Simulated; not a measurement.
# V_N-Pt_Al in AlN (P6_3mc), charge +2, part 2 of 2

Wanted: the geometry of V_N-Pt_Al at charge +2 in AlN (P6_3mc), and the states that it brings. We take a cell of 72 host atoms with 1 site emptied and Pt put on another atom's site.

Plane-wave PAW DFT, r2SCAN; relaxation and single points of a defect supercell at fixed charge in a uniform background.

So far: Set-up; Relaxing the atoms, r2SCAN.

### 2. Relaxing the atoms, r2SCAN (continued)

Level of this step: plane-wave PAW DFT, r2SCAN; relaxation of all atoms of a defect supercell at fixed charge in a uniform background; PAW set soft_1.

Relaxation path:

```
step  energy less that of the first step (eV)  largest force component (eV/Å)
   1                                   0.0000                          4.2543
   2                                  -2.1713                          2.0371
   3                                  -3.0950                          0.6324
   4                                  -3.0815                          0.9417
   5                                  -3.3062                          0.1754
   6                                  -3.3148                          0.0880
   7                                  -3.3173                          0.0438
   8                                  -3.3133                          0.2316
   9                                  -3.3187                          0.0324
  10                                  -3.3189                          0.0177
```

Relaxation steps 4, 8 were tried and not accepted.

The atoms that moved most (Å, from the sites as typed, ahead of the random displacement, the mean shift of all atoms taken out):

```
atom      dx      dy      dz  length
Pt57  -0.153  -0.096  -0.274   0.329
Al33   0.002   0.008  -0.289   0.289
Al26   0.053  -0.177   0.092   0.206
 N58   0.134  -0.140  -0.011   0.193
 N66  -0.107   0.152  -0.023   0.187
Al34  -0.030   0.134   0.073   0.156
 N59   0.038   0.015   0.138   0.144
Al65  -0.062   0.055   0.040   0.092
```

The largest force component ends at 0.0177 eV/Å, within the tolerance of 0.02 eV/Å. The energy fell by 3.32 eV, counted from the randomly displaced start.

The atoms nearest to the centre after the run:

```
atom  distance (Å)
Pt57         0.716
 N63         2.291
Al34         2.453
 N66         2.500
 N58         2.556
Al26         2.560
Al33         2.636
 N59         2.804
```

### 3. Single point on the relaxed structure

The relaxed structure is kept and the sampling changed to a 2×2×2 shifted mesh. This run also reports how far each state near the gap is spread.

The sampling is now a 2×2×2 shifted mesh.

Contents of qp2.point/input.yaml:

```yaml
crystal:
  checkpoint: "../qp2.relax.run"
  host: checkpoint
total_charge: 2
basis:
  ecutwfc: 500
  xc_grid: 2
hamiltonian:
  xc: r2scan
  pseudopotentials: { kind: paw, paw: { folder: soft_1 } }
kpoints:
  mp_grid: { grid: [2, 2, 2], shift: [0.5, 0.5, 0.5] }
scf:
  occupations: { method: fermi_dirac, width: 0.01 }
  max_iter: 60
output:
  forces: true
  eigenvalues: true
  charged_corrections:
    epsilon: [4.49, 4.49, 4.72]
    static_epsilon: [8.15, 8.15, 9.65]
    defect_position: [0.666667, 0.5, 0.47]
  eigenstates: { localisation: true }
  populations: true
  band_densities: [{ bands: [v1, v1] }, { bands: [c1, c1] }]
  write_density: true
  write_potential: true
  volumetric_format: npy
checkpoint:
  read: "../qp2.relax.run"
  write: "../qp2.point.run"
  compress: false
  write_wavefunctions: false
  write_every: 100000
```

Launch:

```console
> dft run input.yaml --threads 4 --pin off --max-ram 15073MiB --backend cpu --events-out ev --progress --plain --runs-dir out
```

Numbers of over 12 decimals in the logs are rounded to 6 here.

The log of the run:

```text
[...]
crystal.checkpoint: the structure is that of <dir>, a `relax` run, at its step 10: its result, under r2scan at a charge of 2 e; 71 atoms read, 0 with a starting moment; crystal.structure_sha256 for this input is
[...]
Crystal: 71 atoms, lattice volume = 748.907 Å³
Basis set: ecut = 500 eV, 18913 PW (Γ), exchange–correlation on 144×144×150 points (8 copies of the dense FFT grid, shifted against one another)
Bands: 219, of which v1, the nominal top of the filled ones, is band 148 counted from 1 (147 counted from 0)
Symmetry: 1 space group operations
[...]
k-points: 4 of 8 (time reversal used)
[...]
Stability of the state it starts from, as read at its close in the unpolarized treatment: not read negative (Ritz values of 1 − χ₀K, real part plus size of imaginary part, from 1.0 to 1.5, by its mixing steps under no symmetry)
[...]
SCF iter   8: F=-45045.968877 eV  HF=-45045.968877 eV  |F-HF|=1.29e-8  |Δ(HF+E_count)|=   2.71e-9  Δρ=2.91e-6  dr2=6.97e-8  dr2_τ=1.28e-8  ethr=3.38e-11  ⟨swp⟩=11.2  Hψ=5871  notcnv=0
SCF 1 converged in 8 iterations: F = -45045.968877 eV  dr2 = 6.97e-8
[...]
SCF converged after 8 iterations
Free energy (F): -45045.968877 eV
[...]
Internal energy: -45045.968877 eV  (E = F + TS)
E sigma→0 (E₀):  -45045.968877 eV
Fermi energy:    8.389600 eV
[...]
--- Forces (eV/Å), atoms counted from 1 ---
  atom   1  Al     0.02236691    -0.02716373     0.03041669
  atom   2  Al     0.00890232    -0.04340018    -0.03306802
  [... 23 atoms left out ...]
  atom  26  Al     0.03367615     0.01935537    -0.05202210
  [... 6 atoms left out ...]
  atom  33  Al     0.06518180    -0.03309735    -0.02782929
  atom  34  Al    -0.06648957     0.05601705    -0.02011388
  [... 1 atom left out ...]
  atom  36  Al     0.04985793    -0.02447521    -0.02876027
  [... 2 atoms left out ...]
  atom  39  N     -0.01403171    -0.00164896    -0.00372126
  [... 17 atoms left out ...]
  atom  57  Pt    -0.02459861    -0.00238286     0.04119438
  atom  58  N     -0.00593984    -0.11421989    -0.01663545
  atom  59  N     -0.04377553    -0.00359667     0.00486885
  [... 3 atoms left out ...]
  atom  63  N     -0.05464580     0.03418534     0.01301648
  [... 2 atoms left out ...]
  atom  66  N      0.12293704     0.06091803     0.04301888
  [... 5 atoms left out ...]
  max |Σ_I F_I| component: 1.43e-2 eV/Å
[...]
F Makov-Payne    = n/a  (the rows are of the electrons' constant alone; dft place-levels tells what screens the charge)
[...]
--- Band table (eV) ---
[...]
[... further k-points left out ...]
--- Löwdin populations: 71 sites ---
  site symbol       q [e]
     0     Al      1.8434
     1     Al      1.8409
  [... 23 atoms left out ...]
    25     Al      1.9035
  [... 6 atoms left out ...]
    32     Al      1.9116
    33     Al      1.9568
  [... 1 atom left out ...]
    35     Al      1.8699
  [... 2 atoms left out ...]
    38      N      6.0466
  [... 17 atoms left out ...]
    56     Pt     17.0962
    57      N      5.9981
    58      N      6.0005
  [... 3 atoms left out ...]
    62      N      5.8545
  [... 2 atoms left out ...]
    65      N      5.9514
  [... 5 atoms left out ...]
  spilling = 0.008159 (of n_electrons = 296.000000)
--- Band densities, each state counted as filled ---
  window                                       electrons  max residual (eV)  cut levels
  bands: [v1, v1]                               2.000000            9.5e-10           0
  bands: [c1, c1]                               2.000000             6.3e-5           0
```

Wall time 78 s (4 threads of Arm Neoverse V2, shared host); peak memory 4 GiB; 4.8 min of CPU time.

In the SCF lines HF is the Harris–Foulkes energy and dr2 the Hartree energy of the density residual, in eV; the loop may stop once dr2 is under the threshold and the program's other checks hold. Hψ counts applications of the Hamiltonian.

Under r2SCAN at a 2×2×2 shifted mesh the largest force component on this structure is 0.12 eV/Å, so it isn't at rest in these settings.

From eigenstates.tsv, first k-point; energies on the run's zero. The participation number counts the atoms that a state is spread over, of 71; bands count from 0.

```
spin  band  energy (eV)  occupation  participation  largest share on  share
both   142        6.714        2.00           36.6               N23   0.06
both   143        6.746        2.00           30.1              Pt57   0.11
both   144        6.798        2.00           36.4              Pt57   0.05
both   145        6.949        2.00           21.9              Pt57   0.15
both   146        7.098        2.00            9.7              Pt57   0.26
both   147        8.204        2.00            5.3              Pt57   0.36
both   148        8.805        0.00            7.0              Pt57   0.31
both   149        9.220        0.00            5.3              Pt57   0.38
both   150       12.321        0.00           13.4              Al26   0.19
both   151       12.580        0.00           17.4              Al33   0.17
both   152       12.788        0.00           14.4              Al34   0.17
```

Under r2SCAN at the first k-point of a 2×2×2 shifted mesh, the highest filled state is spread over 5 of 71 atoms, and the lowest empty one, 0.60 eV above it, is spread over 7 of 71 atoms.

Valence electrons by atom (Löwdin), nearest atoms first, with the excess over far atoms of the same element, which can also hold differences between inequivalent host sites (the log counts sites from 0):

```
atom  distance from the centre (Å)  electrons  excess
Pt57                          0.72     17.096       -
 N63                          2.29      5.855  -0.201
Al34                          2.45      1.957   0.111
 N66                          2.50      5.951  -0.104
 N58                          2.56      5.998  -0.058
Al26                          2.56      1.904   0.057
Al33                          2.64      1.912   0.065
 N59                          2.80      6.000  -0.055
```

Smooth density of the highest filled band in the ab plane at fractional z = 0.470, through the centre, with atoms of Al and N and Pt within 0.45 Å of it.

Ten steps, logarithmic in the rise over the least value, from '0' (0.00 Å⁻³) to '9' (0.45 Å⁻³), each cell a mean:
```
21000000000111100000122222
21000000000001110000013443
10000000000001210000035664
10000000000012320000146751
21000000000112222100134554
20000010000001442001147864
00000100000013420123456642
00000000000012112455333100
00000000000000134665686200
21000000000002456787994112
21000000000013456888995244
10000110000123445578984664
22101211101122213796647863
32001211001111025875367765
31001000000000245654445775
20000000000002344443225653
00000000000012333221034431
00000000000011110000023211
10000000000000011000012232
00000000000001332100024542
00000000000012442000134531
00000100000001210000113542
00000100000002310000024531
00000000000012210000133311
```
Columns run along a (9.3 Å), rows up along b (9.3 Å). Atoms in or near the plane, at fractional coordinates: Al at (0.11, 0.22), N at (0.23, 0.11), Al at (0.11, 0.55), N at (0.23, 0.45), Al at (0.11, 0.89), N at (0.22, 0.77), Al at (0.44, 0.20), N at (0.56, 0.11), Al at (0.45, 0.57), Al at (0.44, 0.89), N at (0.56, 0.78), Al at (0.78, 0.21), N at (0.89, 0.11), Pt at (0.76, 0.54) and more.

Smooth density of the lowest empty band in the ab plane at fractional z = 0.470, through the centre, with atoms of Al and N and Pt within 0.45 Å of it.

Values in Å⁻³, 13 rows by 16 columns, each cell a mean:
```
0.02 0.01 0.00 0.00 0.00 0.00 0.00 0.00 0.00 0.00 0.00 0.00 0.00 0.00 0.00 0.01
0.03 0.00 0.00 0.00 0.00 0.00 0.00 0.00 0.00 0.01 0.00 0.00 0.00 0.00 0.02 0.05
0.00 0.00 0.00 0.00 0.00 0.00 0.00 0.00 0.01 0.01 0.00 0.00 0.02 0.09 0.05 0.02
0.00 0.00 0.00 0.00 0.00 0.00 0.00 0.00 0.01 0.01 0.00 0.00 0.01 0.07 0.05 0.01
0.00 0.00 0.00 0.00 0.00 0.00 0.00 0.00 0.00 0.01 0.02 0.07 0.20 0.04 0.06 0.02
0.00 0.00 0.00 0.00 0.00 0.00 0.00 0.01 0.04 0.04 0.03 0.16 0.22 0.10 0.05 0.01
0.03 0.01 0.01 0.01 0.01 0.01 0.01 0.05 0.06 0.03 0.06 0.25 0.26 0.02 0.02 0.03
0.02 0.01 0.01 0.01 0.02 0.00 0.02 0.05 0.06 0.04 0.05 0.12 0.05 0.08 0.05 0.04
0.00 0.00 0.00 0.00 0.00 0.01 0.03 0.06 0.07 0.05 0.03 0.01 0.01 0.03 0.00 0.00
0.00 0.00 0.00 0.00 0.00 0.00 0.02 0.03 0.03 0.01 0.00 0.00 0.00 0.00 0.00 0.00
0.00 0.00 0.00 0.01 0.02 0.01 0.00 0.00 0.01 0.01 0.00 0.00 0.00 0.00 0.00 0.00
0.00 0.00 0.01 0.02 0.01 0.00 0.00 0.00 0.01 0.01 0.00 0.00 0.00 0.00 0.00 0.00
0.00 0.00 0.01 0.01 0.00 0.00 0.00 0.00 0.01 0.01 0.00 0.00 0.00 0.00 0.00 0.00
```
Columns run along a (9.3 Å), rows up along b (9.3 Å). Atoms in or near the plane, at fractional coordinates: Al at (0.11, 0.22), N at (0.23, 0.11), Al at (0.11, 0.55), N at (0.23, 0.45), Al at (0.11, 0.89), N at (0.22, 0.77), Al at (0.44, 0.20), N at (0.56, 0.11), Al at (0.45, 0.57), Al at (0.44, 0.89), N at (0.56, 0.78), Al at (0.78, 0.21), N at (0.89, 0.11), Pt at (0.76, 0.54) and more.

Electrostatic potential energy in the ab plane at fractional z = 0.470, through the centre, with atoms of Al and N and Pt within 0.45 Å of it. With pseudopotentials it is smooth inside the atoms' cores, unlike the true potential.

Values in eV, 13 rows by 16 columns, each cell a mean:
```
  7  -2  -4  -2   9   9   0  -2  -4   7  10   2  -2  -4   3  10
 -3   3   0   0   4   1   0   4  -2   1   3  -4   4  -3  -3   1
 -2  -3  -3 -26 -16   0  -3  -1 -19 -27   0  -2   0 -13 -31  -3
  9   9  -4 -15   4   9   9   4 -12  -1  10  10   8  -4   0  10
 10   3  -3   0   8  10   3  -3  -4   5  10   3 -17 -17   4  10
  1   1   2  -1   8   4  -3   2  -4   7   1 -32 -37 -31   4  10
 -3  -3  -2 -13 -19  -1  -5  -3   6   9 -13 -37 -32  -7  -8  -5
  7   7   1 -25  -9   8   7   8  10  10   3  -4   4 -11 -30  -3
 10   6   0   1   9  11   8   4   4   8  10  10   6  -3   2  10
  4  -1   1  -3   9   8  -2  -6  -6   7  10   1   0  -3   3  10
 -3   0  -2  -5  -8  -1  -3   0  -4  -6   1  -4   2  -3  -6  -2
  4   2  -1 -30 -16   1  -2   0 -23 -25   2   0   2 -11 -31  -3
 10   9   2  -3   8   9   8   4  -6   4  10   9   7  -3   1  10
```
Columns run along a (9.3 Å; values clipped at the 3rd and 97th percentile), rows up along b (9.3 Å). Atoms in or near the plane, at fractional coordinates: Al at (0.11, 0.22), N at (0.23, 0.11), Al at (0.11, 0.55), N at (0.23, 0.45), Al at (0.11, 0.89), N at (0.22, 0.77), Al at (0.44, 0.20), N at (0.56, 0.11), Al at (0.45, 0.57), Al at (0.44, 0.89), N at (0.56, 0.78), Al at (0.78, 0.21), N at (0.89, 0.11), Pt at (0.76, 0.54) and more.

From the caveats of place-levels on the r2SCAN run of this state at a 2×2×2 shifted mesh, each cut to its opening words:

- charge +2: it parts from the run at its places by a charge that spreads by about 1.7 Å along one vector (1.4 Å or more is wide), by its potential at epsilon [4.49, 4.49, [...]
- charge +2: its alignment with the host at atomic sites is doubtful: the mean over the far sites moves by -0.0817 eV from their farther parts to their nearer, more than [...]
- charge +2: the far atoms show a dipole or second moment of the defect's charge, for which the correction takes or leaves out 0.086 eV: further moments aren't read, and [...]

### 4. What came out

```yaml
charge: +2
total_moment: none, the run has no spin polarisation
energy_over_the_lowest_state_of_this_charge_uncorrected: 0.25 eV
energy_gained_in_the_first_finished_relaxation_of_this_state_as_set_up: 3.32 eV, from the randomly displaced start
largest_displacement_from_the_ideal_sites: 0.33 Å
atoms_nearest_to_the_centre: Pt 0.72, N 2.29, Al 2.45, N 2.50, N 2.56, Al 2.56 Å
correction_by_place_levels_image_charge_and_alignment_r2scan: 1.41 eV
highest_filled_state_at_the_first_k_point: spread over 5 of 71 atoms
lowest_empty_state_at_the_first_k_point: 0.60 eV above it, spread over 7 of 71 atoms
```

At charge +2 the cell relaxes by 3.32 eV from its start (a figure that depends in part on that start) in its first finished relaxation; after the last one (r2SCAN) atoms stand up to 0.33 Å from the ideal sites; at the first k-point the highest filled state is spread over 5 of 71 atoms and the lowest empty one lies 0.60 eV above it. place-levels (r2SCAN) holds charge +2 at 2 μB (lowest) and 0 μB (0.27 eV over the lowest), and puts (+3/+2) at -0.12 eV and (+2/+1) at 0.54 eV above the valence top, with a gap of 4.88 eV. Another run of this charge, with another spin or start, lies 0.25 eV lower under r2SCAN at a 2×2×2 shifted mesh, so this is not the ground state. The energy fell by 3.319 eV from the randomly displaced start; against the sites as typed, Pt57 ends farthest off, by 0.33 Å, once the mean shift is taken out. Limits: r2SCAN makes the gap too small and tends to spread out bound carriers; spin–orbit coupling, which can matter with heavy atoms, is left out; force components of up to 0.12 eV/Å remain in a run at the final settings.

[Logs are printed without paths, hosts, clocks, repeated set-up lines and the standing remarks that a program may print on its own settings, such as how far it seeks lower states.]

[Hosts, paths, dates, database ids (printed as entryN), source tags and the programs' standing remarks are cut or masked in the printed files.]

[A defect's name tells the site on which it was built; relaxed atoms can leave that site.]

[For some hosts the program warned that the k-mesh of the response run may be too coarse for force constants and the static dielectric constant; such warnings are not shown here.]
